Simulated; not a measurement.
# V_F (site 1) (0) in a 40-atom cell of SnF4 (I4/mmm)

Wanted: the geometry of V_F (site 1) at charge 0 in SnF4 (I4/mmm), and the states that it brings. We take a cell of 40 host atoms with 1 F taken out.

Main program and level: unnamed code; plane-wave PAW DFT, LDA and PBE0 form with 0.391 exact exchange; relaxation and single points of a defect supercell.

Report form: the programs' logs are mostly left out.

## (1) The starting structure

The cell holds 39 atoms: 8 Sn and 31 F. Its edges and angles: a = 9.486 Å, b = 9.486 Å, c = 9.486 Å, α = 129.6°, β = 129.6°, γ = 74.1°. It derives from SnF4 (space group I4/mmm). Nearest the centre at fractional (0.376, 0.376, 0.500): Sn35 at 1.88 Å, F12 at 2.76 Å, F37 at 2.76 Å, F23 at 2.76 Å, F38 at 2.76 Å, F28 at 2.78 Å, F17 at 2.78 Å, F4 at 2.78 Å.

Structure file:

```xyz
39
Lattice="-4.0413 4.0413 7.5705 4.0413 -4.0413 7.5705 4.0413 4.0413 -7.5705" Properties=species:S:1:pos:R:3 pbc="T T T"
Sn    0.0000    0.0000    0.0000
F     0.0000    0.0000    5.6882
F     0.0000    2.0207    0.0000
F     2.0207    0.0000    0.0000
F     0.0000    0.0000    1.8823
Sn    2.0207    2.0207   -3.7853
F     2.0207    4.0413   -3.7853
F     4.0413    2.0207   -3.7853
F     2.0207    2.0207   -1.9029
Sn    2.0207   -2.0207    3.7853
F     2.0207   -2.0207    9.4735
F     2.0207    0.0000    3.7853
F     4.0413   -2.0207    3.7853
F     2.0207   -2.0207    5.6676
Sn    4.0413    0.0000    0.0000
F     4.0413    0.0000    5.6882
F     4.0413    2.0207    0.0000
F     6.0620    0.0000    0.0000
F     4.0413    0.0000    1.8823
Sn   -2.0207    2.0207    3.7853
F    -2.0207    2.0207    9.4735
F    -2.0207    4.0413    3.7853
F     0.0000    2.0207    3.7853
F    -2.0207    2.0207    5.6676
Sn    0.0000    4.0413    0.0000
F     0.0000    4.0413    5.6882
F     0.0000    6.0620    0.0000
F     2.0207    4.0413    0.0000
F     0.0000    4.0413    1.8823
Sn    0.0000    0.0000    7.5705
F     0.0000    0.0000   13.2587
F     0.0000    2.0207    7.5705
F     2.0207    0.0000    7.5705
F     0.0000    0.0000    9.4529
Sn    2.0207    2.0207    3.7853
F     2.0207    2.0207    9.4735
F     2.0207    4.0413    3.7853
F     4.0413    2.0207    3.7853
F     2.0207    2.0207    5.6676
```

The host's dielectric constants go in as inputs: 2.56 for the electrons alone, (12.48, 12.48, 4.33) with the ions, from a response run on this crystal (DFPT, PBEsol) at that run's own cell.

The cell's shortest repeat is 8.1 Å.

The total moment is held at 1 μB.

## (2) The atoms on their starting sites, LDA

The electron count is odd, so at least one spin is unpaired; this run locks the moment at 1 μB.

Input file q0_M1.ideal/input.yaml:

```yaml
crystal:
  lattice:
    - [-2.02066583, 2.02066583, 3.78527086]
    - [2.02066583, -2.02066583, 3.78527086]
    - [2.02066583, 2.02066583, -3.78527086]
  atoms:
    - { symbol: Sn, position: [0.0, 0.0, 0.0] }
    - { symbol: F, position: [0.75136, 0.75136, 0.0] }
    - { symbol: F, position: [0.5, 0.0, 0.5] }
    - { symbol: F, position: [0.0, 0.5, 0.5] }
    - { symbol: F, position: [0.24864, 0.24864, 0.0] }
  supercell: [2, 2, 2]
  defects: [{ vacancy: 6 }]
basis:
  ecutwfc: 420
  xc_grid: 2
hamiltonian:
  xc: lda
kpoints:
  mp_grid: { grid: [1, 1, 1] }
magnetization:
  spin_polarized: true
  initial_magnetization: 1
  spin_locking: { lock_magnetization: hard }
scf:
  occupations: { method: fermi_dirac, width: 0.01 }
  max_iter: 60
output:
  forces: true
  charged_corrections:
    epsilon: 2.56
    static_epsilon: [12.48, 12.48, 4.33]
    defect_position: [0.37568, 0.37568, 0.5]
  eigenvalues: true
checkpoint:
  write: "../q0_M1.ideal.run"
  compress: false
  write_wavefunctions: false
  write_every: 100000
```

On the command line:

```console
$ dft run input.yaml --threads 4 --pin off --max-ram 9420MiB --backend cpu --events-out ev --progress --plain --runs-dir out
```

Run time: 5.4 s. Hardware: 4 threads of Arm Neoverse V2, shared host; peak memory 0.88 GiB.

The largest moments in the atoms' spheres: Sn35 0.07, F23 0.04, F12 0.04, F37 0.04, F38 0.04, F39 0.03 μB.

## (3) Geometry

Each atom starts 0.05 Å or so off its site in a random direction: a symmetric start keeps its symmetry, and would miss off-centre moves and Jahn–Teller distortions.

q0_M1.relax/input.yaml, as its differences from q0_M1.ideal/input.yaml of step 2:

```diff
@@ -25,3 +25,3 @@
 scf:
-  occupations: { method: fermi_dirac, width: 0.01 }
+  occupations: { method: fixed }
   max_iter: 60
@@ -33,7 +33,10 @@
     defect_position: [0.37568, 0.37568, 0.5]
-  eigenvalues: true
+relax:
+  f_tol: 0.02
+  max_steps: 60
+  random_displacement: { amplitude: 0.05, seed: 12 }
 checkpoint:
-  write: "../q0_M1.ideal.run"
+  write: "../q0_M1.relax.run"
   compress: false
-  write_wavefunctions: false
+  write_wavefunctions: true
   write_every: 100000
```

Wall time 21 s (4 threads); peak memory 0.91 GiB; 80 s of CPU time.

Step by step:

```tsv
step	energy less that of the first step (eV)	largest force component (eV/Å)
1	0.0000	2.2431
2	-0.6884	0.6465
3	-0.8648	0.3174
4	-0.9109	0.3008
5	-0.9412	0.0355
6	-0.9423	0.0089
```

The atoms that moved most (Å, from the sites as typed, ahead of the random displacement, the mean shift of all atoms taken out):

```tsv
atom	dx	dy	dz	length
F39	0.000	-0.002	0.496	0.496
Sn35	0.000	0.008	0.475	0.476
F26	0.115	-0.116	-0.028	0.166
F31	-0.116	-0.115	-0.028	0.166
F2	0.110	0.111	-0.028	0.159
F16	-0.110	0.109	-0.028	0.158
F33	0.000	-0.106	0.075	0.130
F27	0.106	-0.002	0.075	0.130
```

The relaxed structure:

```xyz
39
Lattice="-4.0413 4.0413 7.5705 4.0413 -4.0413 7.5705 4.0413 4.0413 -7.5705" Properties=species:S:1:pos:R:3 pbc="T T T"
Sn   -0.0033    0.0004   -0.0230
F     0.1125    0.1197    5.6587
F     0.0765    2.0268   -0.0794
F     2.0231    0.0819   -0.0806
F     0.0785    0.0828    1.8598
Sn    2.0223    2.0303   -3.8525
F     2.0229    4.0450   -3.8174
F     4.0374    2.0309   -3.8200
F     2.0236    2.0273   -1.9604
Sn    2.0223   -2.0043    3.7550
F     2.0229   -2.0126    9.4340
F     2.0230    0.0492    3.7391
F     4.0488   -2.0114    3.7534
F     2.0208   -2.0074    5.6532
Sn    4.0497    0.0005   -0.0225
F     3.9334    0.1181    5.6584
F     3.9692    2.0270   -0.0800
F     6.0644    0.1143    0.0735
F     3.9674    0.0843    1.8602
Sn   -2.0187    2.0301    3.7554
F    -2.0172    2.0341    9.4336
F    -2.0186    4.0565    3.7511
F     0.0356    2.0301    3.7391
F    -2.0191    2.0310    5.6536
Sn   -0.0033    4.0533   -0.0234
F     0.1175    3.9339    5.6590
F     0.1083    6.0683    0.0734
F     2.0231    3.9743   -0.0788
F     0.0795    3.9719    1.8595
Sn    0.0082    0.0122    7.5474
F    -0.1135   -0.1067   13.2292
F    -0.1034    2.0272    7.6446
F     2.0231   -0.0974    7.6443
F    -0.0753   -0.0704    9.4302
Sn    2.0227    2.0376    4.2594
F     2.0216    2.0301    9.3917
F     2.0223    4.0238    3.7384
F     4.0097    2.0301    3.7388
F     2.0228    2.0270    6.1619
```

The largest force component ends at 0.0089 eV/Å, within the tolerance of 0.02 eV/Å. The energy fell by 0.94 eV, counted from the randomly displaced start.

Neighbours of the ideal centre at the end:

```tsv
atom	distance (Å)
Sn35	2.357
F12	2.694
F23	2.704
F38	2.707
F37	2.717
F5	2.744
F19	2.746
F29	2.753
F34	2.755
F4	2.774
F3	2.777
F17	2.780
F28	2.783
```

## (4) Single point

The energy is taken again at one point at (¼, ¼, ¼), on the same structure. This run also reports how far each state near the gap is spread, and the spin density at the nuclei.

The sampling is now one point at (¼, ¼, ¼).

Input file q0_M1.quarter/input.yaml:

```yaml
crystal:
  checkpoint: "../q0_M1.relax.run"
  host: checkpoint
basis:
  ecutwfc: 420
  xc_grid: 2
hamiltonian:
  xc: lda
kpoints:
  mp_grid: { grid: [1, 1, 1], shift: [0.25, 0.25, 0.25] }
magnetization:
  spin_polarized: true
  initial_magnetization: 1
  spin_locking: { lock_magnetization: hard }
scf:
  occupations: { method: fixed }
  max_iter: 60
output:
  forces: true
  charged_corrections:
    epsilon: 2.56
    static_epsilon: [12.48, 12.48, 4.33]
    defect_position: [0.37568, 0.37568, 0.5]
  eigenvalues: true
  eigenstates: { localisation: true }
  populations: true
  efg: {}
  write_density: true
  write_potential: true
  volumetric_format: npy
checkpoint:
  write: "../q0_M1.quarter.run"
  compress: false
  write_wavefunctions: false
  write_every: 100000
```

It took 18 s on 4 threads; peak memory 1.3 GiB.

Under LDA at one point at (¼, ¼, ¼) the largest force component on this structure is 1.40 eV/Å, so it isn't at rest in these settings.

From eigenstates.tsv, first k-point; energies on the run's zero. The participation number counts the atoms that a state is spread over, of 39; bands count from 0.

```tsv
spin	band	energy (eV)	occupation	participation	largest share on	share
down	158	2.511	1.00	6.5	F14	0.24
down	159	2.557	1.00	6.1	F14	0.26
down	160	2.587	1.00	3.5	F39	0.46
down	161	2.587	1.00	3.5	F39	0.46
down	162	2.659	1.00	6.2	F21	0.25
down	163	2.690	1.00	6.4	F21	0.24
down	164	6.866	0.00	5.0	Sn35	0.40
down	165	7.802	0.00	22.0	Sn20	0.13
down	166	7.803	0.00	22.0	Sn10	0.12
down	167	7.815	0.00	20.0	Sn6	0.15
down	168	8.030	0.00	18.1	Sn25	0.09
up	159	2.538	1.00	4.0	F39	0.41
up	160	2.539	1.00	4.0	F39	0.41
up	161	2.546	1.00	6.2	F14	0.25
up	162	2.655	1.00	6.2	F21	0.25
up	163	2.680	1.00	6.5	F21	0.23
up	164	6.430	1.00	4.8	Sn35	0.41
up	165	7.783	0.00	20.5	Sn20	0.14
up	166	7.783	0.00	20.5	Sn10	0.14
up	167	7.807	0.00	20.1	Sn6	0.14
up	168	8.013	0.00	17.7	Sn25	0.09
up	169	8.238	0.00	14.9	Sn6	0.19
```

Under LDA at one point at (¼, ¼, ¼), the highest filled state is spin up, spread over 5 of 39 atoms, and the lowest empty one, 0.44 eV above it, is spin down, spread over 5 of 39 atoms.

Löwdin populations of the atoms near the centre, and their excess over far atoms of the same element, which can also hold differences between inequivalent host sites (the log counts sites from 0):

```tsv
atom	distance from the centre (Å)	electrons	excess
Sn35	2.36	12.376	0.362
F12	2.69	7.449	-0.007
F23	2.70	7.449	-0.007
F38	2.71	7.449	-0.007
F37	2.72	7.449	-0.007
F5	2.74	7.464	0.008
F19	2.75	7.464	0.008
F29	2.75	7.464	0.008
```

The largest moments in the atoms' spheres: Sn35 0.11, F39 0.08, F37 0.06, F38 0.06, F23 0.06, F12 0.06 μB.

Contact couplings A = (2/3) μ0 ge μB gN μN ρs / (2S h), for each element's most abundant magnetic isotope:

```tsv
atom	isotope	distance from the centre (Å)	contact spin density (e/Å³)	A (MHz)
Sn35	119Sn	2.36	108	-26747.9
F37	19F	2.72	1.80	1121.7
F38	19F	2.71	1.79	1117.9
F23	19F	2.70	1.79	1117.8
F12	19F	2.69	1.78	1112.9
F39	19F	4.26	0.705	439.6
Sn15	119Sn	3.45	0.374	-92.9
Sn1	119Sn	3.45	0.374	-92.8
Sn30	119Sn	3.46	0.361	-89.7
Sn25	119Sn	3.46	0.360	-89.4
```

Spin density in the ab plane at fractional z = 0.500, through the centre, with atoms of Sn and F within 0.45 Å of it.

Values in e/Å³, 13 rows by 16 columns, each cell a mean:
```
 0.00  0.00  0.00  0.00  0.00  0.00  0.00  0.00  0.00  0.00  0.00  0.00  0.00  0.00  0.00  0.00
 0.00  0.00  0.00  0.00  0.00  0.00  0.00  0.00  0.00  0.00  0.00  0.00  0.00  0.00  0.00  0.00
 0.00  0.00  0.00  0.00  0.00  0.00  0.00  0.00  0.00  0.00  0.00  0.00  0.00  0.00  0.00  0.00
 0.00  0.00  0.00  0.00  0.00  0.00  0.00  0.00  0.00  0.00  0.04  0.03  0.00  0.00  0.00  0.00
 0.00  0.00  0.00  0.00  0.00  0.00  0.01  0.04  0.03  0.03  0.25  0.05  0.00  0.00  0.00  0.00
 0.00  0.00  0.00  0.00  0.00  0.01  0.04  0.07 -0.06  0.00  0.02  0.00  0.00  0.00  0.00  0.00
 0.00  0.00  0.00  0.00  0.00  0.01  0.05  0.13 -0.02  0.02  0.04  0.01  0.00  0.00  0.00  0.00
 0.00  0.00  0.00  0.00  0.00  0.00  0.02  0.06  0.09  0.05  0.02  0.00  0.00  0.01  0.00  0.00
 0.00  0.00  0.00  0.00  0.00  0.00  0.00  0.01  0.01  0.01  0.00  0.00  0.00  0.00  0.00  0.00
 0.00  0.00  0.00  0.00  0.00  0.00  0.00  0.00  0.00  0.00  0.00  0.00  0.00  0.00  0.00  0.00
 0.00  0.00  0.00  0.00  0.00  0.00  0.00  0.00  0.00  0.00  0.00  0.00  0.00  0.00  0.00  0.00
 0.00  0.00  0.00  0.00  0.00  0.00  0.00  0.00  0.00  0.00  0.00  0.00  0.00  0.00  0.00  0.00
 0.00  0.00  0.00  0.00  0.00  0.00  0.00  0.00  0.00  0.00  0.00  0.00  0.00  0.00  0.00  0.00
```
Columns run along a (9.5 Å), rows up along b (9.5 Å). Atoms in or near the plane, at fractional coordinates: Sn at (0.00, 0.00), F at (0.12, 0.12), Sn at (0.00, 0.50), F at (0.39, 0.86), F at (0.13, 0.61), Sn at (0.50, 0.00), F at (0.86, 0.39), F at (0.61, 0.13), Sn at (0.53, 0.53), F at (0.87, 0.87), F at (0.66, 0.66).

Electrostatic potential energy in the ab plane at fractional z = 0.500, through the centre, with atoms of Sn and F within 0.45 Å of it. With pseudopotentials it is smooth inside the atoms' cores, unlike the true potential.

Values in eV, 13 rows by 16 columns, each cell a mean:
```
  9 -10   5  11  12   5  -8  -2   9 -10   4  11  11  -3 -10   0
 -4   0   8  11  12 -18 -35 -10  -3   0   7  11   9 -28 -34  -4
 10  10  11  12  12   5 -13   2  10  10  11  12  12   3  -7   8
 11  10  10  12  12  12  10   9  10   3 -13   4  12  11  11  11
  5 -21 -28   5  12  11   6  -3  -4  -9 -35 -20  11   9   5   2
 -3 -15 -25   1  12  10   2  -5  13  -2  -6   4  11   7  -7  -3
 18  -9   5  11  12  11   6  -6   9   3  -5   9  11   4  -8  10
 -6  -8   5  10  12  11  10   6  -2  -3   4  10   5 -31 -26  -7
  6   7   9  11  11  12  11  11  10  10  11  12  11 -11 -17   7
 12  11  12  12  12  11  11  12  12  12  12  12  12  12  12  12
  9 -11  -6  11  12  11   9   9   7 -19  -9  11  12  11   9   9
 -4 -28 -33   4  11   8   0  -7  -5 -28 -29   8  11   8   0  -6
  8  -9  -1  11  11   7  -9   9  10  -8   4  11  11   7 -10  10
```
Columns run along a (9.5 Å; values clipped at the 3rd and 97th percentile), rows up along b (9.5 Å). Atoms in or near the plane, at fractional coordinates: Sn at (0.00, 0.00), F at (0.12, 0.12), Sn at (0.00, 0.50), F at (0.39, 0.86), F at (0.13, 0.61), Sn at (0.50, 0.00), F at (0.86, 0.39), F at (0.61, 0.13), Sn at (0.53, 0.53), F at (0.87, 0.87), F at (0.66, 0.66).

Valence density in the ab plane at fractional z = 0.500, through the centre, with atoms of Sn and F within 0.45 Å of it. It is the smooth field of the valence electrons, not physical close to the nuclei.

Values in e/Å³, 13 rows by 16 columns, each cell a mean:
```
 7  1  0  0  0  1  1  3  7  1  0  0  0  1  1  4
 0  0  0  0  0  4  9  2  0  0  0  0  0  6  8  1
 0  0  0  0  0  1  3  1  0  0  0  0  0  1  2  0
 0  0  0  0  0  0  0  0  0  1  3  1  0  0  0  0
 0  4  7  1  0  0  0  0  1  1  9  4  0  0  0  0
 3  2  5  1  0  0  0  2  9  3  1  1  0  0  0  3
10  1  0  0  0  0  0  1  7  4  0  0  0  1  1  7
 2  1  0  0  0  0  0  0  0  0  0  0  1  7  5  1
 0  0  0  0  0  0  0  0  0  0  0  0  0  3  4  0
 0  0  0  0  0  0  0  0  0  0  0  0  0  0  0  0
 0  3  2  0  0  0  0  0  1  4  3  0  0  0  0  0
 1  5  8  1  0  0  0  1  1  5  6  1  0  0  0  1
 7  1  1  0  0  0  1  7  8  1  1  0  0  0  1  7
```
Columns run along a (9.5 Å), rows up along b (9.5 Å). Atoms in or near the plane, at fractional coordinates: Sn at (0.00, 0.00), F at (0.12, 0.12), Sn at (0.00, 0.50), F at (0.39, 0.86), F at (0.13, 0.61), Sn at (0.50, 0.00), F at (0.86, 0.39), F at (0.61, 0.13), Sn at (0.53, 0.53), F at (0.87, 0.87), F at (0.66, 0.66).

## (5) Single point

Defect states can disperse in a cell of this size, so the energy is taken again at a 2×2×2 shifted mesh, on the relaxed structure.

The sampling is now a 2×2×2 shifted mesh.

Input file q0_M1.mesh/input.yaml:

```yaml
crystal:
  checkpoint: "../q0_M1.relax.run"
  host: checkpoint
basis:
  ecutwfc: 420
  xc_grid: 2
hamiltonian:
  xc: lda
kpoints:
  mp_grid: { grid: [2, 2, 2], shift: [0.5, 0.5, 0.5] }
magnetization:
  spin_polarized: true
  initial_magnetization: 1
  spin_locking: { lock_magnetization: hard }
scf:
  occupations: { method: fixed }
  max_iter: 60
output:
  forces: true
  charged_corrections:
    epsilon: 2.56
    static_epsilon: [12.48, 12.48, 4.33]
    defect_position: [0.37568, 0.37568, 0.5]
  eigenvalues: true
checkpoint:
  write: "../q0_M1.mesh.run"
  compress: false
  write_wavefunctions: false
  write_every: 100000
```

Run time: 46 s. Hardware: 4 threads; peak memory 2.3 GiB.

Under LDA at a 2×2×2 shifted mesh the largest force component on this structure is 0.73 eV/Å, so it isn't at rest in these settings.

The largest moments in the atoms' spheres: Sn35 0.09, F39 0.07, F37 0.04, F38 0.04, F23 0.04, F12 0.04 μB.

## (6) Single point

The energy is taken again at a 2×2×2 Γ-centred mesh, on the same structure.

The sampling is now a 2×2×2 Γ-centred mesh.

q0_M1.mesh0/input.yaml, as its differences from q0_M1.mesh/input.yaml of step 5:

```diff
@@ -9,3 +9,3 @@
 kpoints:
-  mp_grid: { grid: [2, 2, 2], shift: [0.5, 0.5, 0.5] }
+  mp_grid: { grid: [2, 2, 2] }
 magnetization:
@@ -25,3 +25,3 @@
 checkpoint:
-  write: "../q0_M1.mesh.run"
+  write: "../q0_M1.mesh0.run"
   compress: false
```

Wall time 42 s (4 threads); peak memory 2.6 GiB; 2.8 min of CPU time.

Under LDA at a 2×2×2 Γ-centred mesh the largest force component on this structure is 0.76 eV/Å, so it isn't at rest in these settings.

The largest moments in the atoms' spheres: Sn35 0.09, F39 0.07, F37 0.04, F38 0.04, F23 0.04, F12 0.04 μB.

(Continued in part 2 of 2.)

[Logs are printed without paths, hosts, clocks, repeated set-up lines and the standing remarks that a program may print on its own settings, such as how far it seeks lower states.]

[Hosts, paths, dates, database ids (printed as entryN), source tags and the programs' standing remarks are cut or masked in the printed files.]

[A defect's name tells the site on which it was built; relaxed atoms can leave that site.]

[For some hosts the program warned that the k-mesh of the response run may be too coarse for force constants and the static dielectric constant; such warnings are not shown here.]
